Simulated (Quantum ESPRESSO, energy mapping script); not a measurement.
# MnS2 monolayer: J from the energies of magnetic orders, part 2 of 2

Wanted: the magnetic order of MnS2 monolayer, its couplings and an estimate of its ordering temperature, by PBE+U (4.6 eV), QE, GBRV.

PBE with U = 4.6 eV on Mn d, ortho-atomic projectors; plane waves, U on orthogonalised atomic orbitals unless named otherwise, collinear spin, no spin–orbit coupling.

So far. Step 3 (Parallel start in cell A (6 atoms)): The run ends ferromagnetic.

**4. Compensated +− start in cell A (6 atoms)**

Level of this step: PBE with U = 4.6 eV on Mn d, ortho-atomic projectors, GBRV potentials (Quantum ESPRESSO).

This order reverses 4 of the 6 neighbours at 3.36 Å and 4 of the 6 neighbours at 5.82 Å, counted for an average magnetic atom.

Contents of pw.in:

```
&control
  calculation = 'scf'
  prefix = 'pw'
  outdir = './tmp/'
  pseudo_dir = './pseudo/'
  verbosity = 'low'
/
&system
  ibrav = 0
  nat = 6
  ntyp = 3
  ecutwfc = 45
  ecutrho = 360
  nbnd = 39
  occupations = 'smearing'
  smearing = 'fd'
  degauss = 0.00367493
  nspin = 2
  starting_magnetization(1) = 0.3000
  starting_magnetization(2) = -0.3000
/
&electrons
  conv_thr = 1.5e-08
  electron_maxstep = 120
  mixing_beta = 0.3
  mixing_mode = 'plain'
/
ATOMIC_SPECIES
  Mn1 54.9380 Mn.upf
  Mn2 54.9380 Mn.upf
  S 32.0600 S.upf
CELL_PARAMETERS angstrom
  3.36215786 0.00000000 0.00000000
  -3.36215786 5.82342824 0.00000000
  0.00000000 0.00000000 17.61412800
ATOMIC_POSITIONS crystal
  Mn1 0.00000000 0.00000000 0.50000000
  Mn2 0.00000000 0.50000000 0.50000000
  S 0.33333333 0.33333333 0.57420500
  S 0.33333333 0.83333333 0.57420500
  S 0.66666667 0.16666667 0.42579500
  S 0.66666667 0.66666667 0.42579500
K_POINTS automatic
  8 4 1 0 0 0
HUBBARD {ortho-atomic}
U Mn1-3d 4.6
U Mn2-3d 4.6
```

Started as:

```bash
$ OMP_NUM_THREADS=1 mpirun -n 4 pw.x -nk 4 -in pw.in > pw.out
```

What it wrote:

```text
[banner, memory and clock lines left out]
Program PWSCF v.7.5 starts
[...]
unit-cell volume          =    2327.3118 (a.u.)^3
     number of atoms/cell      =            6
[...]
number of electrons       =        54.00
     number of Kohn-Sham states=           39
     kinetic-energy cutoff     =      45.0000  Ry
     charge density cutoff     =     360.0000  Ry
     scf convergence threshold =      1.5E-08
[...]
Exchange-correlation=  SLA  PW   PBX  PBC
[...]
Hubbard projectors: ortho-atomic
     Hubbard parameters of DFT+U (Dudarev formulation) in eV:
[...]
atomic species   magnetization
[...]
4 Sym. Ops., with inversion, found
[...]
number of k points=    13  Fermi-Dirac smearing, width (Ry)=  0.0037
[...]
Number of occupied Hubbard levels =   10.0000
     Atomic wfc used for Hubbard projectors are orthogonalized
[...]
iteration #  1     ecut=    45.00 Ry     beta= 0.30
[...]
Number of occupied Hubbard levels =    9.0779
[...]
total energy              =    -518.13065532 Ry
     estimated scf accuracy    <       1.98266070 Ry
     total magnetization       =     0.00 Bohr mag/cell
     absolute magnetization    =     8.40 Bohr mag/cell
     iteration #  2     ecut=    45.00 Ry     beta= 0.30
[...]
total energy              =    -518.50638369 Ry
     estimated scf accuracy    <       0.89575324 Ry
     total magnetization       =     0.00 Bohr mag/cell
     absolute magnetization    =     8.45 Bohr mag/cell
     iteration #  3     ecut=    45.00 Ry     beta= 0.30
[...]
total energy              =    -518.63433344 Ry
     estimated scf accuracy    <       0.06380371 Ry
     total magnetization       =    -0.00 Bohr mag/cell
     absolute magnetization    =     8.61 Bohr mag/cell
[...]
total energy              =    -518.66201960 Ry
[...]
iteration # 15     ecut=    45.00 Ry     beta= 0.30
[...]
total energy              =    -518.66201968 Ry
     estimated scf accuracy    <       0.00000002 Ry
     total magnetization       =    -0.00 Bohr mag/cell
     absolute magnetization    =     8.58 Bohr mag/cell
     iteration # 16     ecut=    45.00 Ry     beta= 0.30
[...]
Magnetic moment per site  (integrated on atomic sphere of radius R)
     atom   1 (R=0.287)  charge= 12.8582  magn=  3.4310
     atom   2 (R=0.287)  charge= 12.8582  magn= -3.4310
[...]
eigenvectors (columns):
[...]
occupation matrix ns (before diag.):
[...]
SPIN  2
     eigenvalues:
[...]
eigenvectors (columns):
[...]
occupation matrix ns (before diag.):
[...]
0.000  0.000 -0.098  0.925 -0.000
       0.000 -0.100  0.000 -0.000  0.922
     Number of occupied Hubbard levels =   10.7247
 ------ SPIN UP ------------
          k = 0.0000 0.0000 0.0000 ( 11893 PWs)   bands (ev):
   -83.4205 -79.2965 -52.1527 -52.1210 -52.1182 -48.1194 -48.0983 -48.0934
   -15.6883 -14.0023 -13.7625 -13.7527  -8.1147  -7.7201  -6.9245  -6.6687
    -6.5796  -6.0445  -5.5003  -4.9711  -3.7550  -3.7150  -3.5085  -3.3757
[...]
2.0453   2.2429   3.6237   3.9796   4.3707   4.6302   4.7427
          k = 0.0000 0.1443 0.0000 ( 11867 PWs)   bands (ev):
[...]
1.8820   1.9087   3.9317   4.2446   4.4013   4.9280   5.4479
          k = 0.0000-0.2887 0.0000 ( 11816 PWs)   bands (ev):
[...]
1.8802   1.9329   4.6236   4.6473   4.8716   4.9217   5.3452
          k = 0.1250 0.0722 0.0000 ( 11864 PWs)   bands (ev):
[...]
k = 0.3750-0.0722 0.0000 ( 11878 PWs)   bands (ev):
[...]
k =-0.5000-0.2887 0.0000 ( 11908 PWs)   bands (ev):
[...]
k =-0.5000-0.1443 0.0000 ( 11882 PWs)   bands (ev):
[...]
k =-0.5000-0.5774 0.0000 ( 11842 PWs)   bands (ev):
[...]
------ SPIN DOWN ----------
[...]
k = 0.0000-0.2887 0.0000 ( 11816 PWs)   bands (ev):
[...]
k = 0.2500 0.0000 0.0000 ( 11866 PWs)   bands (ev):
[...]
k = 0.3750 0.2165 0.0000 ( 11885 PWs)   bands (ev):
[...]
k = 0.3750-0.0722 0.0000 ( 11878 PWs)   bands (ev):
[...]
k =-0.5000-0.2887 0.0000 ( 11908 PWs)   bands (ev):
[...]
k =-0.5000-0.1443 0.0000 ( 11882 PWs)   bands (ev):
[...]
2.0102   2.1972   4.7106   5.0706   5.8603   5.8775   6.5790
          k =-0.5000-0.5774 0.0000 ( 11842 PWs)   bands (ev):
[...]
-6.1778  -5.9223  -5.8874  -5.4013  -4.9726  -4.6425  -4.1511  -4.0990
    -4.0304  -3.1172  -3.1137  -1.3579  -0.4765   1.0283   1.3597   1.6664
     2.0093   2.1010   5.5442   5.7048   5.7734   5.9531   7.0098
     the Fermi energy is    -1.5168 ev
!    total energy              =    -518.66201973 Ry
     estimated scf accuracy    <          2.9E-09 Ry
     smearing contrib. (-TS)   =      -0.00094915 Ry
     internal energy E=F+TS    =    -518.66107058 Ry
     The total energy is F=E-TS. E is the sum of the following terms:
     one-electron contribution =   -2137.60886067 Ry
     hartree contribution      =    1068.87854014 Ry
     xc contribution           =     -87.05315414 Ry
     ewald contribution        =     636.79799038 Ry
     Hubbard energy            =       0.32441371 Ry
     total magnetization       =     0.00 Bohr mag/cell
     absolute magnetization    =     8.58 Bohr mag/cell
     convergence has been achieved in  16 iterations
```

Wall time 4.5 min (4 MPI ranks of Intel Xeon Platinum 8223CL at 3.00GHz (Skylake/Cascade Lake), shared host); peak memory 2 GiB; 18 min of CPU time.

Spin moment in the sphere by atom:

```csv
atom,spin moment in the sphere (μB)
Mn1,3.43
Mn2,-3.43
S3,0.09
S4,-0.09
S5,-0.09
S6,0.09
```

The run ends antiferromagnetic, 100.20 meV a magnetic atom above the parallel order of its cell (energies taken at zero occupation width, not the printed F).

**5. Order 3: parallel, cell B of 9 atoms**

A new cell needs its own zero of energy.

Contents of pw.in:

```
&control
  calculation = 'scf'
  prefix = 'pw'
  outdir = './tmp/'
  pseudo_dir = './pseudo/'
  verbosity = 'low'
/
&system
  ibrav = 0
  nat = 9
  ntyp = 2
  ecutwfc = 45
  ecutrho = 360
  nbnd = 64
  occupations = 'smearing'
  smearing = 'fd'
  degauss = 0.00367493
  nspin = 2
  starting_magnetization(1) = 0.3000
/
&electrons
  conv_thr = 2.2e-08
  electron_maxstep = 120
  mixing_beta = 0.3
  mixing_mode = 'plain'
/
ATOMIC_SPECIES
  Mn 54.9380 Mn.upf
  S 32.0600 S.upf
CELL_PARAMETERS angstrom
  0.00000000 5.82342824 0.00000000
  -5.04323679 8.73514236 0.00000000
  0.00000000 0.00000000 17.61412800
ATOMIC_POSITIONS crystal
  Mn 0.00000000 0.00000000 0.50000000
  Mn 0.00000000 0.33333333 0.50000000
  Mn 0.00000000 0.66666667 0.50000000
  S 0.33333333 0.00000000 0.57420500
  S 0.33333333 0.33333333 0.57420500
  S 0.33333333 0.66666667 0.57420500
  S 0.66666667 0.66666667 0.42579500
  S 0.66666667 0.00000000 0.42579500
  S 0.66666667 0.33333333 0.42579500
K_POINTS automatic
  8 8 1 0 0 0
HUBBARD {ortho-atomic}
U Mn-3d 4.6
```

What it wrote:

```text
[banner, memory and clock lines left out]
Program PWSCF v.7.5 starts
[...]
unit-cell volume          =    3490.9678 (a.u.)^3
     number of atoms/cell      =            9
[...]
number of electrons       =        81.00
     number of Kohn-Sham states=           64
     kinetic-energy cutoff     =      45.0000  Ry
     charge density cutoff     =     360.0000  Ry
[...]
The total energy is F=E-TS. E is the sum of the following terms:
     one-electron contribution =   -3206.48744327 Ry
     hartree contribution      =    1603.41809520 Ry
     xc contribution           =    -130.61284162 Ry
     ewald contribution        =     955.19698557 Ry
     Hubbard energy            =       0.47161655 Ry
     total magnetization       =     9.00 Bohr mag/cell
     absolute magnetization    =    13.79 Bohr mag/cell
     convergence has been achieved in  14 iterations
[key lines of the parts left out:]
!    total energy              =    -778.01452946 Ry
the Fermi energy is    -1.3202 ev
```

Wall time 9 min (4 MPI ranks); peak memory 3.4 GiB.

The run ends ferromagnetic. For each magnetic atom its energy differs from the parallel run of the first cell by 1.60 meV, an error that one common reference would have brought in.

**6. Run 4 (uncompensated ++−; cell B, 9 atoms)**

This order reverses 4 of the 6 neighbours at 3.36 Å and 0 of the 6 neighbours at 5.82 Å, counted for an average magnetic atom.

Changes to pw.in since step 5:

```diff
@@ -10,6 +10,6 @@
   nat = 9
-  ntyp = 2
+  ntyp = 3
   ecutwfc = 45
   ecutrho = 360
-  nbnd = 64
+  nbnd = 59
   occupations = 'smearing'
@@ -19,2 +19,3 @@
   starting_magnetization(1) = 0.3000
+  starting_magnetization(2) = -0.3000
 /
@@ -27,3 +28,4 @@
 ATOMIC_SPECIES
-  Mn 54.9380 Mn.upf
+  Mn1 54.9380 Mn.upf
+  Mn2 54.9380 Mn.upf
   S 32.0600 S.upf
@@ -34,5 +36,5 @@
 ATOMIC_POSITIONS crystal
-  Mn 0.00000000 0.00000000 0.50000000
-  Mn 0.00000000 0.33333333 0.50000000
-  Mn 0.00000000 0.66666667 0.50000000
+  Mn1 0.00000000 0.00000000 0.50000000
+  Mn1 0.00000000 0.33333333 0.50000000
+  Mn2 0.00000000 0.66666667 0.50000000
   S 0.33333333 0.00000000 0.57420500
@@ -46,2 +48,3 @@
 HUBBARD {ortho-atomic}
-U Mn-3d 4.6
+U Mn1-3d 4.6
+U Mn2-3d 4.6
```

What it wrote:

```text
[banner, memory and clock lines left out]
Program PWSCF v.7.5 starts
[...]
unit-cell volume          =    3490.9678 (a.u.)^3
     number of atoms/cell      =            9
[...]
number of electrons       =        81.00
     number of Kohn-Sham states=           59
     kinetic-energy cutoff     =      45.0000  Ry
     charge density cutoff     =     360.0000  Ry
[...]
The total energy is F=E-TS. E is the sum of the following terms:
     one-electron contribution =   -3206.35171684 Ry
     hartree contribution      =    1603.23913802 Ry
     xc contribution           =    -130.57060371 Ry
     ewald contribution        =     955.19698557 Ry
     Hubbard energy            =       0.48910552 Ry
     total magnetization       =     3.00 Bohr mag/cell
     absolute magnetization    =    12.87 Bohr mag/cell
     convergence has been achieved in  15 iterations
[key lines of the parts left out:]
!    total energy              =    -777.99735818 Ry
the Fermi energy is    -1.3468 ev
```

Wall time 9 min (4 MPI ranks); peak memory 3.5 GiB; 36 min of CPU time.

The run ends ferrimagnetic, 76.34 meV a magnetic atom above the parallel order of its cell (energies taken at zero occupation width, not the printed F).

**7. Run 5 (parallel; cell C, 9 atoms)**

The parallel order again, as the reference for this cell.

This run holds the same structure in another cell (a 5.823 → 3.362 Å, γ 30.0 → 120.0°).

Contents of pw.in:

```
&control
  calculation = 'scf'
  prefix = 'pw'
  outdir = './tmp/'
  pseudo_dir = './pseudo/'
  verbosity = 'low'
/
&system
  ibrav = 0
  nat = 9
  ntyp = 2
  ecutwfc = 45
  ecutrho = 360
  nbnd = 64
  occupations = 'smearing'
  smearing = 'fd'
  degauss = 0.00367493
  nspin = 2
  starting_magnetization(1) = 0.3000
/
&electrons
  conv_thr = 2.2e-08
  electron_maxstep = 120
  mixing_beta = 0.3
  mixing_mode = 'plain'
/
ATOMIC_SPECIES
  Mn 54.9380 Mn.upf
  S 32.0600 S.upf
CELL_PARAMETERS angstrom
  3.36215786 0.00000000 0.00000000
  -5.04323679 8.73514236 0.00000000
  0.00000000 0.00000000 17.61412800
ATOMIC_POSITIONS crystal
  Mn 0.00000000 0.00000000 0.50000000
  Mn 0.00000000 0.33333333 0.50000000
  Mn 0.00000000 0.66666667 0.50000000
  S 0.33333333 0.22222222 0.57420500
  S 0.33333333 0.55555556 0.57420500
  S 0.33333333 0.88888889 0.57420500
  S 0.66666667 0.11111111 0.42579500
  S 0.66666667 0.44444444 0.42579500
  S 0.66666667 0.77777778 0.42579500
K_POINTS automatic
  9 3 1 0 0 0
HUBBARD {ortho-atomic}
U Mn-3d 4.6
```

What it wrote:

```text
[banner, memory and clock lines left out]
Program PWSCF v.7.5 starts
[...]
unit-cell volume          =    3490.9678 (a.u.)^3
     number of atoms/cell      =            9
[...]
number of electrons       =        81.00
     number of Kohn-Sham states=           64
     kinetic-energy cutoff     =      45.0000  Ry
     charge density cutoff     =     360.0000  Ry
[...]
The total energy is F=E-TS. E is the sum of the following terms:
     one-electron contribution =   -3206.49858073 Ry
     hartree contribution      =    1603.43124798 Ry
     xc contribution           =    -130.61402680 Ry
     ewald contribution        =     955.19698557 Ry
     Hubbard energy            =       0.47122618 Ry
     total magnetization       =     9.00 Bohr mag/cell
     absolute magnetization    =    13.80 Bohr mag/cell
     convergence has been achieved in  14 iterations
[key lines of the parts left out:]
!    total energy              =    -778.01436795 Ry
the Fermi energy is    -1.3279 ev
```

The job ended after 6.2 min (4 MPI ranks; peak memory 3 GiB).

The run ends ferromagnetic. For each magnetic atom its energy differs from the parallel run of the first cell by 2.96 meV, an error that one common reference would have brought in.

**8. Order 6: uncompensated ++−, cell C of 9 atoms**

This order reverses 2.67 of the 6 neighbours at 3.36 Å and 4 of the 6 neighbours at 5.82 Å, counted for an average magnetic atom.

Changes to pw.in since step 7:

```diff
@@ -10,6 +10,6 @@
   nat = 9
-  ntyp = 2
+  ntyp = 3
   ecutwfc = 45
   ecutrho = 360
-  nbnd = 64
+  nbnd = 59
   occupations = 'smearing'
@@ -19,2 +19,3 @@
   starting_magnetization(1) = 0.3000
+  starting_magnetization(2) = -0.3000
 /
@@ -27,3 +28,4 @@
 ATOMIC_SPECIES
-  Mn 54.9380 Mn.upf
+  Mn1 54.9380 Mn.upf
+  Mn2 54.9380 Mn.upf
   S 32.0600 S.upf
@@ -34,5 +36,5 @@
 ATOMIC_POSITIONS crystal
-  Mn 0.00000000 0.00000000 0.50000000
-  Mn 0.00000000 0.33333333 0.50000000
-  Mn 0.00000000 0.66666667 0.50000000
+  Mn1 0.00000000 0.00000000 0.50000000
+  Mn1 0.00000000 0.33333333 0.50000000
+  Mn2 0.00000000 0.66666667 0.50000000
   S 0.33333333 0.22222222 0.57420500
@@ -46,2 +48,3 @@
 HUBBARD {ortho-atomic}
-U Mn-3d 4.6
+U Mn1-3d 4.6
+U Mn2-3d 4.6
```

What it wrote:

```text
[banner, memory and clock lines left out]
Program PWSCF v.7.5 starts
[...]
unit-cell volume          =    3490.9678 (a.u.)^3
     number of atoms/cell      =            9
[...]
number of electrons       =        81.00
     number of Kohn-Sham states=           59
     kinetic-energy cutoff     =      45.0000  Ry
     charge density cutoff     =     360.0000  Ry
[...]
The total energy is F=E-TS. E is the sum of the following terms:
     one-electron contribution =   -3206.42939738 Ry
     hartree contribution      =    1603.32926447 Ry
     xc contribution           =    -130.58240034 Ry
     ewald contribution        =     955.19698557 Ry
     Hubbard energy            =       0.48488709 Ry
     total magnetization       =     3.00 Bohr mag/cell
     absolute magnetization    =    13.14 Bohr mag/cell
     convergence has been achieved in  16 iterations
[key lines of the parts left out:]
!    total energy              =    -778.00116525 Ry
the Fermi energy is    -1.3426 ev
```

It took 7.4 min on 4 MPI ranks; peak memory 2.9 GiB.

The run ends ferrimagnetic, 58.25 meV a magnetic atom above the parallel order of its cell (energies taken at zero occupation width, not the printed F).

**9. From energies to couplings**

Each energy difference is a sum of couplings weighted by the pairs that the order reverses. A few near shells are fitted to the differences by least squares. Energies are those extrapolated to zero occupation width, not the free energies F.

The orders that converged (zero: parallel moments in the same cell):

```csv
order,atoms,energy (meV a magnetic atom),moments (μB),moments kept as typed,"opposed neighbours at 3.36, 5.82 Å"
parallel in cell A,6,0.00,3.52,yes,"0, 0"
compensated +− in cell A,6,100.20,3.43,yes,"4, 4"
parallel in cell B,9,0.00,3.51,yes,"0, 0"
uncompensated ++− in cell B,9,76.34,3.38 to 3.45,yes,"4, 0"
parallel in cell C,9,0.00,3.51,yes,"0, 0"
uncompensated ++− in cell C,9,58.25,3.42 to 3.46,yes,"2.67, 4"
```

Couplings from the energies, with E = −Σ J e·e over ordered pairs:

```csv
pair,distance (Å),neighbours,J (meV)
Mn–Mn,3.36,6,9.87
Mn–Mn,5.82,6,1.68
```

Adding the shell at 6.72 Å gives 12, 0.92 and -2.1 meV, an exact solve that tests nothing.

The script's first fit took in one more shell; these couplings were computed anew from the same energies.

Limits of this fit: some orders are gapless and others have a gap.

**10. What came out**

```
lowest order tried                    : parallel
largest fitted value, Mn–Mn at 3.36 Å : 9.87 meV
```

What this shows: Of the orders tried, MnS2 monolayer prefers parallel moments under PBE+U (4.6 eV), QE, GBRV. The largest fitted coupling is the Mn–Mn pair at 3.36 Å, ferromagnetic at 9.9 meV, across a ligand at about 92°. The orders also reverse pairs at 6.72 Å, which are not fitted, so the fitted values hold their part too. With 3 differences for 2 couplings the fit misses by 7.8 meV at most, which is not small: farther shells, terms beyond the Heisenberg form or the mesh can cause that. Taking in the shell at 6.72 Å as well gives 12, 0.92 and -2.1 meV. The shorter fit, which has an equation to spare, is the one used. In the fitted orders moments change by up to 3.7 % against the parallel run of the same cell, so their size stays put. The fit is in doubt: some orders are gapless and others have a gap. The couplings are then rough, the small ones most of all.

[Logs and program files are shortened in this print: banners, set-up blocks, solver, clock and traceback lines can be left out without a mark of their own.]

[Logs are printed without paths, hosts, clocks, repeated set-up lines and the standing remarks that a program may print on its own settings, such as how far it seeks lower states.]

[Hosts, paths, dates, database ids (printed as entryN), source tags and the programs' standing remarks are cut or masked in the printed files.]

[Where a cell is said to come from a database of computed structures, the database is the Materials Project.]
